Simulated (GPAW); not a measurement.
# Be2C: what the settings do to the optical spectrum

Settings are changed, step by step, from a base run on Be2C. The cell comes from an older database entry, whose edges can differ from later determinations, mostly by under a per cent.

Program: GPAW 26.7.0. Level of theory: DFT, PBE, plane-wave PAW (GPAW data sets), scalar-relativistic, RPA, optical limit. Results are calculated unless marked as measured.

Most raw output is cut from this account.

The database entry behind the starting cell differs from later determinations by our own check (0.1 to 0.3 % short, probably kX units), so it need not match the best structure at ambient conditions.

### Step 1. The structure

The structure is cubic, space group Fm-3m (No. 225). The conventional cell has a = 4.330 Å, b = 4.330 Å, c = 4.330 Å, α = 90.00°, β = 90.00°, γ = 90.00°. Nearest to C lie 8 Be at 1.87 Å. Nearest to Be lie 4 C at 1.87 Å. Farther neighbours are not listed.

Structure file:

```cif
data_structure
_symmetry_space_group_name_H-M 'Fm-3m'
_symmetry_Int_Tables_number 225
_cell_length_a 4.3300
_cell_length_b 4.3300
_cell_length_c 4.3300
_cell_angle_alpha 90.000
_cell_angle_beta 90.000
_cell_angle_gamma 90.000
_cell_volume 81.18
loop_
_atom_site_label
_atom_site_type_symbol
_atom_site_symmetry_multiplicity
_atom_site_Wyckoff_symbol
_atom_site_fract_x
_atom_site_fract_y
_atom_site_fract_z
_atom_site_occupancy
C1 C 4 a 0.00000 0.00000 0.00000 1
Be1 Be 8 c 0.25000 0.25000 0.75000 1
```

### Step 2. Ground state

The self-consistent density comes first; it also tells whether there is a gap, which decides the occupations and the need for a Drude term.

This step: DFT, PBE, plane-wave PAW (GPAW data sets), scalar-relativistic, ground state (GPAW 26.7.0).

Contents of gs.py:

```python
from ase import Atoms
from ase.dft.bandgap import bandgap
from gpaw import GPAW, PW, FermiDirac

atoms = Atoms(['C', 'Be', 'Be'],
              cell=[[0.000000000000, 2.165000000000, 2.165000000000],
                    [2.165000000000, 0.000000000000, 2.165000000000],
                    [2.165000000000, 2.165000000000, 0.000000000000]],
              scaled_positions=[[0.000000000000, 0.000000000000, 0.000000000000],
                                [0.750000000000, 0.750000000000, 0.750000000000],
                                [0.250000000000, 0.250000000000, 0.250000000000]],
              pbc=[True, True, True])
atoms.calc = GPAW(mode=PW(500), xc='PBE', kpts={'size': (9, 9, 9), 'gamma': True},
                  occupations=FermiDirac(0.05), maxiter=150, txt='gs.txt')
print('energy (eV)', atoms.get_potential_energy())
print('Fermi level (eV)', atoms.calc.get_fermi_level())
print('valence electrons', atoms.calc.get_number_of_electrons())
print('gap (eV)', bandgap(atoms.calc, output=None)[0])
print('direct gap (eV)', bandgap(atoms.calc, direct=True, output=None)[0])
atoms.calc.write('gs.gpw')
```

Command:

```bash
> OMP_NUM_THREADS=1 python gs.py
```

Wall time 3.4 s (1 thread of Arm Neoverse V2, shared host); peak memory 0.12 GiB.

Read-outs, printed or worked out from the files:

- energy: -17.24 eV
- Fermi energy: 9.398 eV
- gap on the k-mesh: 1.305 eV
- direct gap on the mesh: 4.109 eV
- electrons: 8

There is a gap, 1.30 eV on this mesh (points off the mesh can give less), so no carriers' term is needed.

### Step 3. Bands for the response

The response needs many more empty bands than the density does.

This step: DFT, PBE, plane-wave PAW (GPAW data sets), scalar-relativistic, bands at fixed density (GPAW 26.7.0).

Contents of nscf.py:

```python
from ase.dft.bandgap import bandgap
from gpaw import GPAW, FermiDirac

calc = GPAW('gs.gpw').fixed_density(kpts={'size': (17, 17, 17), 'gamma': True}, nbands=28, convergence={'bands': 22},
                                    occupations=FermiDirac(0.001), txt='nscf.txt')
print('gap (eV)', bandgap(calc, output=None)[0])
print('direct gap (eV)', bandgap(calc, direct=True, output=None)[0])
print('top band over the Fermi level (eV)', min(calc.get_eigenvalues(kpt=k)[21] for k in range(len(calc.get_ibz_k_points()))) - calc.get_fermi_level())
calc.write('full.gpw', mode='all')
```

Command:

```bash
> OMP_NUM_THREADS=1 python nscf.py
```

It took 27 s on 1 thread; peak memory 0.18 GiB.

Read-outs, printed or worked out from the files:

```
gap on the k-mesh : 1.202 eV
```

### Step 4. Dielectric function, RPA

Transitions between filled and empty bands, summed over the zone, give the optical response, so mesh, band count and broadening shape it.

The induced potential is part of this response.

This step: DFT, PBE, plane-wave PAW (GPAW data sets), scalar-relativistic, RPA, optical limit (GPAW 26.7.0).

Contents of df.py:

```python
from gpaw.response.df import DielectricFunction

df = DielectricFunction('full.gpw', frequencies={'type': 'nonlinear', 'domega0': 0.03, 'omega2': 8},
                        ecut=50,
                        eta=0.15,
                        nbands=22,
                        txt='df.txt')
for direction in ['x']:
    df.get_dielectric_function(xc='RPA', direction=direction, filename=f'df_{direction}.csv')
```

Command:

```bash
> OMP_NUM_THREADS=1 python df.py
```

Run time: 4.3 s. Hardware: 1 thread; peak memory 0.18 GiB.

This step gave:

- electronic dielectric constant ε∞, mean over x, y and z (by symmetry where fewer were run): 6.646
- main peak of Im epsilon, first axis: 7.412 eV

Values under the direct gap are tails of Lorentzian lines. The Im ε, E ∥ x by photon energy; read off at these points:

photon energy (eV), Im ε, E ∥ x and a bar:
```
     0.00        0.0 
     0.50        0.0 
     1.00        0.0 
     1.50        0.0 
     2.00        0.1 
     2.50        0.1 
     3.00        0.1 
     3.50        0.2 
     4.00        0.6 #
     4.50        1.8 ##
     5.00        2.8 ####
     5.50        3.6 #####
     6.00        5.4 #######
     6.50        8.6 ############
     7.00       16.3 ######################
     7.44       22.1 ##############################
     7.50       21.5 #############################
     8.00       15.9 ######################
     8.50        9.0 ############
     9.00       10.5 ##############
     9.50        6.6 #########
    10.00        5.9 ########
    10.50        5.3 #######
    11.00        4.5 ######
    11.50        4.1 ######
    12.00        2.9 ####
    12.50        2.3 ###
    13.00        2.4 ###
    13.50        2.2 ###
```

The Im ε, E ∥ x has its highest peak at 7.44 eV. 

### Step 5. Scissors of 0.4 eV

The gap is opened by hand; the transitions move up and the static response falls.

df.py: that of step 4 with these lines changed.

```diff
@@ -6,2 +6,3 @@
                         nbands=22,
+                        eshift=0.4,
                         txt='df.txt')
```

Command:

```bash
> OMP_NUM_THREADS=1 python df.py
```

Run time: 4.2 s. Hardware: 1 thread; peak memory 0.18 GiB.

This step gave:

| Item | Value |
| --- | --- |
| electronic dielectric constant ε∞, mean over x, y and z (by symmetry where fewer were run) | 6.378 |
| main peak of Im epsilon, first axis | 7.812 eV |

The runs together. Im ε against photon energy; read off at these points:

| photon energy (eV) | base run | scissors of 0.4 eV |
| --- | --- | --- |
| 0.00 | 0 | 0 |
| 0.50 | 0.0150 | 0.0127 |
| 1.00 | 0.0311 | 0.0261 |
| 1.50 | 0.0495 | 0.0412 |
| 2.00 | 0.0721 | 0.0593 |
| 2.50 | 0.102 | 0.0823 |
| 3.00 | 0.148 | 0.114 |
| 3.50 | 0.233 | 0.164 |
| 4.00 | 0.568 | 0.265 |
| 4.50 | 1.78 | 0.751 |
| 5.00 | 2.81 | 1.84 |
| 5.50 | 3.61 | 2.71 |
| 6.00 | 5.43 | 3.67 |
| 6.50 | 8.64 | 5.78 |
| 7.00 | 16.3 | 10.0 |
| 7.44 | 22.1 | 16.8 |
| 7.50 | 21.5 | 17.5 |
| 7.79 | 20.7 | 22.2 |
| 8.00 | 15.9 | 20.4 |
| 8.50 | 9.04 | 13.1 |
| 9.00 | 10.5 | 9.12 |
| 9.50 | 6.60 | 10.3 |
| 10.00 | 5.87 | 6.27 |
| 10.50 | 5.27 | 5.79 |
| 11.00 | 4.49 | 5.12 |
| 11.50 | 4.06 | 4.37 |
| 12.00 | 2.92 | 3.93 |
| 12.50 | 2.27 | 2.86 |
| 13.00 | 2.39 | 2.17 |
| 13.50 | 2.15 | 2.32 |

ε∞ goes from 6.65 to 6.38 and the main peak goes from 7.41 to 7.81 eV, at about the same cost with the bands' step included (this step alone took 4.2 s, against 4.3 s).

### Step 6. Scissors of 0.8 eV

df.py: that of step 5 with these lines changed.

```diff
@@ -6,3 +6,3 @@
                         nbands=22,
-                        eshift=0.4,
+                        eshift=0.8,
                         txt='df.txt')
```

Command:

```bash
> OMP_NUM_THREADS=1 python df.py
```

It took 4.3 s on 1 thread; peak memory 0.18 GiB.

Read-outs, printed or worked out from the files:

| Item | Value |
| --- | --- |
| electronic dielectric constant ε∞, mean over x, y and z (by symmetry where fewer were run) | 6.137 |
| main peak of Im epsilon, first axis | 8.211 eV |

The runs together. The Im ε by photon energy; read off at these points:

| photon energy (eV) | base run | scissors of 0.8 eV |
| --- | --- | --- |
| 0.00 | 0 | 0 |
| 0.50 | 0.0150 | 0.0108 |
| 1.00 | 0.0311 | 0.0222 |
| 1.50 | 0.0495 | 0.0349 |
| 2.00 | 0.0721 | 0.0496 |
| 2.50 | 0.102 | 0.0677 |
| 3.00 | 0.148 | 0.0916 |
| 3.50 | 0.233 | 0.126 |
| 4.00 | 0.568 | 0.181 |
| 4.50 | 1.78 | 0.306 |
| 5.00 | 2.81 | 0.951 |
| 5.50 | 3.61 | 1.97 |
| 6.00 | 5.43 | 2.55 |
| 6.50 | 8.64 | 3.52 |
| 7.00 | 16.3 | 6.11 |
| 7.44 | 22.1 | 10.4 |
| 7.50 | 21.5 | 10.8 |
| 8.00 | 15.9 | 19.0 |
| 8.21 | 11.2 | 22.3 |
| 8.50 | 9.04 | 20.4 |
| 9.00 | 10.5 | 11.4 |
| 9.50 | 6.60 | 9.49 |
| 10.00 | 5.87 | 9.47 |
| 10.50 | 5.27 | 5.95 |
| 11.00 | 4.49 | 5.52 |
| 11.50 | 4.06 | 4.97 |
| 12.00 | 2.92 | 4.31 |
| 12.50 | 2.27 | 3.66 |
| 13.00 | 2.39 | 2.82 |
| 13.50 | 2.15 | 2.11 |

ε∞ goes from 6.65 to 6.14 and the main peak goes from 7.41 to 8.21 eV, at about the same cost with the bands' step included (this step alone took 4.3 s, against 4.3 s).

### Step 7. Scissors of 1.2 eV

df.py: that of step 6 with these lines changed.

```diff
@@ -6,3 +6,3 @@
                         nbands=22,
-                        eshift=0.8,
+                        eshift=1.2,
                         txt='df.txt')
```

Command:

```bash
> OMP_NUM_THREADS=1 python df.py
```

Elapsed: 4.3 s, on 1 thread; peak memory 0.18 GiB.

Read-outs, printed or worked out from the files:

```
electronic dielectric constant ε∞, mean over x, y and z (by symmetry where fewer were run) : 5.915
main peak of Im epsilon, first axis                                                        : 8.615 eV
```

The runs together. Im ε against photon energy; read off at these points:

| photon energy (eV) | base run | scissors of 1.2 eV |
| --- | --- | --- |
| 0.00 | 0 | 0 |
| 0.50 | 0.0150 | 0.00933 |
| 1.00 | 0.0311 | 0.0191 |
| 1.50 | 0.0495 | 0.0298 |
| 2.00 | 0.0721 | 0.0420 |
| 2.50 | 0.102 | 0.0567 |
| 3.00 | 0.148 | 0.0753 |
| 3.50 | 0.233 | 0.100 |
| 4.00 | 0.568 | 0.137 |
| 4.50 | 1.78 | 0.200 |
| 5.00 | 2.81 | 0.361 |
| 5.50 | 3.61 | 1.31 |
| 6.00 | 5.43 | 2.29 |
| 6.50 | 8.64 | 2.63 |
| 7.00 | 16.3 | 3.94 |
| 7.44 | 22.1 | 6.21 |
| 7.50 | 21.5 | 6.42 |
| 8.00 | 15.9 | 12.2 |
| 8.50 | 9.04 | 21.0 |
| 8.64 | 9.20 | 22.2 |
| 9.00 | 10.5 | 20.6 |
| 9.50 | 6.60 | 10.5 |
| 10.00 | 5.87 | 10.0 |
| 10.50 | 5.27 | 8.23 |
| 11.00 | 4.49 | 5.72 |
| 11.50 | 4.06 | 5.25 |
| 12.00 | 2.92 | 4.87 |
| 12.50 | 2.27 | 4.20 |
| 13.00 | 2.39 | 3.40 |
| 13.50 | 2.15 | 2.64 |

ε∞ goes from 6.65 to 5.92 and the main peak goes from 7.41 to 8.61 eV, at about the same cost with the bands' step included (this step alone took 4.3 s, against 4.3 s).

### Step 8. Scissors of 1.6 eV

df.py: that of step 7 with these lines changed.

```diff
@@ -6,3 +6,3 @@
                         nbands=22,
-                        eshift=1.2,
+                        eshift=1.6,
                         txt='df.txt')
```

Command:

```bash
> OMP_NUM_THREADS=1 python df.py
```

It took 4.3 s on 1 thread; peak memory 0.18 GiB.

Numbers from this step:

```
electronic dielectric constant ε∞, mean over x, y and z (by symmetry where fewer were run) : 5.715
main peak of Im epsilon, first axis                                                        : 9.014 eV
```

The runs together. Im ε against photon energy; read off at these points:

| photon energy (eV) | base run | scissors of 1.6 eV |
| --- | --- | --- |
| 0.00 | 0 | 0 |
| 0.50 | 0.0150 | 0.00811 |
| 1.00 | 0.0311 | 0.0166 |
| 1.50 | 0.0495 | 0.0257 |
| 2.00 | 0.0721 | 0.0360 |
| 2.50 | 0.102 | 0.0482 |
| 3.00 | 0.148 | 0.0631 |
| 3.50 | 0.233 | 0.0824 |
| 4.00 | 0.568 | 0.109 |
| 4.50 | 1.78 | 0.149 |
| 5.00 | 2.81 | 0.221 |
| 5.50 | 3.61 | 0.445 |
| 6.00 | 5.43 | 1.70 |
| 6.50 | 8.64 | 2.70 |
| 7.00 | 16.3 | 3.04 |
| 7.44 | 22.1 | 4.26 |
| 7.50 | 21.5 | 4.79 |
| 8.00 | 15.9 | 7.23 |
| 8.50 | 9.04 | 14.5 |
| 9.00 | 10.5 | 22.2 |
| 9.50 | 6.60 | 19.0 |
| 10.00 | 5.87 | 9.59 |
| 10.50 | 5.27 | 10.4 |
| 11.00 | 4.49 | 7.21 |
| 11.50 | 4.06 | 5.76 |
| 12.00 | 2.92 | 5.24 |
| 12.50 | 2.27 | 4.71 |
| 13.00 | 2.39 | 4.10 |
| 13.50 | 2.15 | 3.15 |

ε∞ goes from 6.65 to 5.72 and the main peak goes from 7.41 to 9.01 eV, at about the same cost with the bands' step included (this step alone took 4.3 s, against 4.3 s).

### Step 9. Scissors of 2 eV

df.py: that of step 8 with these lines changed.

```diff
@@ -6,3 +6,3 @@
                         nbands=22,
-                        eshift=1.6,
+                        eshift=2.0,
                         txt='df.txt')
```

Command:

```bash
> OMP_NUM_THREADS=1 python df.py
```

Elapsed: 4.4 s, on 1 thread; peak memory 0.18 GiB.

Numbers from this step:

```
electronic dielectric constant ε∞, mean over x, y and z (by symmetry where fewer were run) : 5.530
main peak of Im epsilon, first axis                                                        : 9.413 eV
```

The runs together. The Im ε by photon energy; read off at these points:

| photon energy (eV) | base run | scissors of 2 eV |
| --- | --- | --- |
| 0.00 | 0 | 0 |
| 0.50 | 0.0150 | 0.00710 |
| 1.00 | 0.0311 | 0.0145 |
| 1.50 | 0.0495 | 0.0224 |
| 2.00 | 0.0721 | 0.0312 |
| 2.50 | 0.102 | 0.0414 |
| 3.00 | 0.148 | 0.0537 |
| 3.50 | 0.233 | 0.0690 |
| 4.00 | 0.568 | 0.0892 |
| 4.50 | 1.78 | 0.117 |
| 5.00 | 2.81 | 0.161 |
| 5.50 | 3.61 | 0.245 |
| 6.00 | 5.43 | 0.581 |
| 6.50 | 8.64 | 1.80 |
| 7.00 | 16.3 | 2.82 |
| 7.44 | 22.1 | 3.28 |
| 7.50 | 21.5 | 3.61 |
| 8.00 | 15.9 | 5.43 |
| 8.50 | 9.04 | 8.66 |
| 9.00 | 10.5 | 16.3 |
| 9.42 | 6.97 | 22.3 |
| 9.50 | 6.60 | 21.5 |
| 10.00 | 5.87 | 16.0 |
| 10.50 | 5.27 | 9.11 |
| 11.00 | 4.49 | 10.6 |
| 11.50 | 4.06 | 6.65 |
| 12.00 | 2.92 | 5.91 |
| 12.50 | 2.27 | 5.33 |
| 13.00 | 2.39 | 4.53 |
| 13.50 | 2.15 | 4.09 |

ε∞ goes from 6.65 to 5.53 and the main peak goes from 7.41 to 9.41 eV, at about the same cost with the bands' step included (this step alone took 4.4 s, against 4.3 s).

### Step 10. Runs side by side

Times include the step that made the bands; memory is that of the last step alone.

Times are for 1 thread of Arm Neoverse V2, shared host. The runs compared:

| no. | run | electronic dielectric constant ε∞, mean over x, y and z (by symmetry where fewer were run) | main peak of Im epsilon, first axis (eV) | time | memory (GiB) |
| --- | --- | --- | --- | --- | --- |
| 1 | dielectric function, RPA | 6.646 | 7.412 | 31 s | 0.18 |
| 2 | scissors of 0.4 eV | 6.378 | 7.812 | 31 s | 0.18 |
| 3 | scissors of 0.8 eV | 6.137 | 8.211 | 31 s | 0.18 |
| 4 | scissors of 1.2 eV | 5.915 | 8.615 | 31 s | 0.18 |
| 5 | scissors of 1.6 eV | 5.715 | 9.014 | 31 s | 0.18 |
| 6 | scissors of 2 eV | 5.530 | 9.413 | 31 s | 0.18 |

### Step 11. Results

```
electronic dielectric constant ε∞, mean over x, y and z (by symmetry where fewer were run) (RPA) : 6.65
main peak of Im epsilon, first axis                                                              : 7.41 eV
```

**Reading.** ε∞ moves most in “scissors of 2 eV” (-17 %), “scissors of 1.6 eV” (-14 %) and “scissors of 1.2 eV” (-11 %). On the mesh the gap is 1.20 eV and the least direct gap 4.11 eV, so on this mesh the band edges lie at different points. Across the runs of step 10 the electronic dielectric constant ε∞, mean over x, y and z (by symmetry where fewer were run) runs from 5.53 (scissors of 2 eV) to 6.65 (dielectric function, RPA). Excitons and phonon-assisted transitions are missing; PBE gaps are as a rule too small, which pulls the onset down and ε∞ up. The sum runs over mesh points, so small or evenly spaced maxima can still be ripples of the mesh.

[Machine, clock and banner lines and Python warnings are left out of the logs.]

[Logs are printed without paths, hosts, clocks, repeated set-up lines and the standing remarks that a program may print on its own settings, such as how far it seeks lower states.]

[Hosts, paths, dates, database ids (printed as entryN), source tags and the programs' standing remarks are cut or masked in the printed files.]
